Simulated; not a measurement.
# What went wrong? bare LaP nanocube (64 atoms)

Program: an electronic-structure code. The cell: 32 P and 32 La.

The input, input.yaml:

```yaml
crystal:
  lattice:
    - [18.0375, 0.0, 0.0]
    - [0.0, 18.0375, 0.0]
    - [0.0, 0.0, 18.0375]
  atoms:
    - { symbol: P, position: [0.2482, 0.25062, 0.24997] }
    - { symbol: P, position: [0.25077, 0.24775, 0.58473] }
    - { symbol: La, position: [0.25054, 0.24837, 0.41638] }
    - { symbol: La, position: [0.25112, 0.2493, 0.75018] }
    - { symbol: P, position: [0.25048, 0.58497, 0.24979] }
    - { symbol: La, position: [0.24959, 0.41768, 0.24918] }
    - { symbol: P, position: [0.24933, 0.4151, 0.41682] }
    - { symbol: P, position: [0.24861, 0.58345, 0.58206] }
    - { symbol: La, position: [0.24725, 0.41381, 0.58455] }
    - { symbol: La, position: [0.24952, 0.5829, 0.41753] }
    - { symbol: P, position: [0.25131, 0.41574, 0.75056] }
    - { symbol: La, position: [0.24938, 0.58373, 0.74945] }
    - { symbol: La, position: [0.24931, 0.75074, 0.25153] }
    - { symbol: P, position: [0.24754, 0.74904, 0.41533] }
    - { symbol: La, position: [0.25011, 0.75143, 0.58181] }
    - { symbol: P, position: [0.24809, 0.7513, 0.75053] }
    - { symbol: La, position: [0.41591, 0.25112, 0.24981] }
    - { symbol: P, position: [0.58469, 0.24999, 0.24873] }
    [... 40 atom lines left out ...]
    - { symbol: La, position: [0.74962, 0.41508, 0.74939] }
    - { symbol: P, position: [0.74982, 0.58476, 0.75127] }
    - { symbol: P, position: [0.75061, 0.75155, 0.25029] }
    - { symbol: La, position: [0.75085, 0.75115, 0.41366] }
    - { symbol: P, position: [0.7506, 0.74931, 0.58309] }
    - { symbol: La, position: [0.74922, 0.74998, 0.75064] }
kpoints:
  mp_grid: { grid: [1, 1, 1] }
hamiltonian:
  xc: pbe
scf:
  occupations: { method: fermi_dirac, width: 0.05 }
  max_iter: 3
output:
  forces: true
```

Started as:

```
$ dft run input.yaml --threads 8 --pin off --max-ram 15872MiB --backend cpu --events-out ev --progress --plain --runs-dir out
```

Numbers of over 12 decimals in the logs are rounded to 6 here.

Output:

```text
Engine: dft, x86_64-unknown-linux-gnu
Pseudopotentials: kind: paw
Pseudopotential: P, paw, valence charge 5, recommended cutoff 420 eV (normal), P.paw
Pseudopotential: La, paw, valence charge 11, recommended cutoff 420 eV (normal), La.paw
[... 5 lines on functional and potentials left out ...]
Crystal: 64 atoms, lattice volume = 5868.526 Å³
Basis set: ecut = 420 eV, 114617 PW (Γ), exchange–correlation on 250×250×250 points (8 copies of the dense FFT grid, shifted against one another)
Bands: 320, of which v1, the nominal top of the filled ones, is band 256 counted from 1 (255 counted from 0)
Symmetry: 1 space group operations
Space group: P1 (ITA 1), of the structure as read, at distance tolerance 1.8e-4 Å
k-points: 1
[... 5 lines on functional and potentials left out ...]
Initial density: superposition of atomic densities (neutral atoms: chi_scale 0, normalization atom), corrected by the library's trained network
Initial wavefunctions: pseudopotential atomic-orbital guess
Functional: x = pbe(κ = 0.804, μ = 0.219515), c = pbe(β = 0.066725)
SCF iter   1: F=—  HF=-224246.568190 eV  |F-HF|=—  |Δ(HF+E_count)|=         —  Δρ=1.55e-3  dr2=5.86e-1  ethr=1.77e-3  ⟨swp⟩=1.0  Hψ=2952  notcnv=0
preconditioner: auto → Resta (q_TF=auto, 1.817 Å⁻¹)  ε∞=4.1  [insulator: Δε(μ)=0.845 eV  Ē_g=4.413 eV  σ=0.050 eV  W_gap=1.00  n_scr=618 (ndim 8)  ℏωp=7.8 eV  f_vac=0.575  D(μ)=0.04/eV (n_scr^D=0)  ε∞_Penn≈4.1  vacuum switching on, ρ_ref=1.4e-3 e/Å³]
SCF iter   2: F=—  HF=-224246.543285 eV  |F-HF|=—  |Δ(HF+E_count)|=   2.49e-2  Δρ=8.52e-4  dr2=1.22e-1  ethr=1.14e-4  ⟨swp⟩=2.0  Hψ=1614  notcnv=0
SCF iter   3: F=—  HF=-224246.539484 eV  |F-HF|=—  |Δ(HF+E_count)|=   3.80e-3  Δρ=4.21e-4  dr2=2.10e-2  ethr=2.38e-5  ⟨swp⟩=2.0  Hψ=1328  notcnv=0
Error: did not converge after 3 iterations: dr2 = 2.10e-2 (threshold 1.00e-7), under the density mixer `msr1`, which `scf.mixing.algorithm: auto` chose by the deck's other keys (type `scf.mixing.algorithm: msr1` to keep it); raise `scf.max_iter`, [...]
```

Run time: 13 s. Hardware: 8 threads of Intel Xeon Platinum 8375C at 2.90GHz (Ice Lake), shared host; peak memory 6.1 GiB.

Reading the cycles: dr2 is the Hartree energy of the density residual (eV), the measure of convergence; HF is the Harris–Foulkes estimate of the energy, which meets the free energy F at convergence.

**Question.** What is wrong with this input, and how is it mended?

Too few SCF iterations: scf.max_iter = 3.

The fix is to allow more cycles.

The run ended unconverged.

[Logs are printed without paths, hosts, clocks, repeated set-up lines and the standing remarks that a program may print on its own settings, such as how far it seeks lower states.]

[Hosts, paths, dates, database ids (printed as entryN), source tags and the programs' standing remarks are cut or masked in the printed files.]
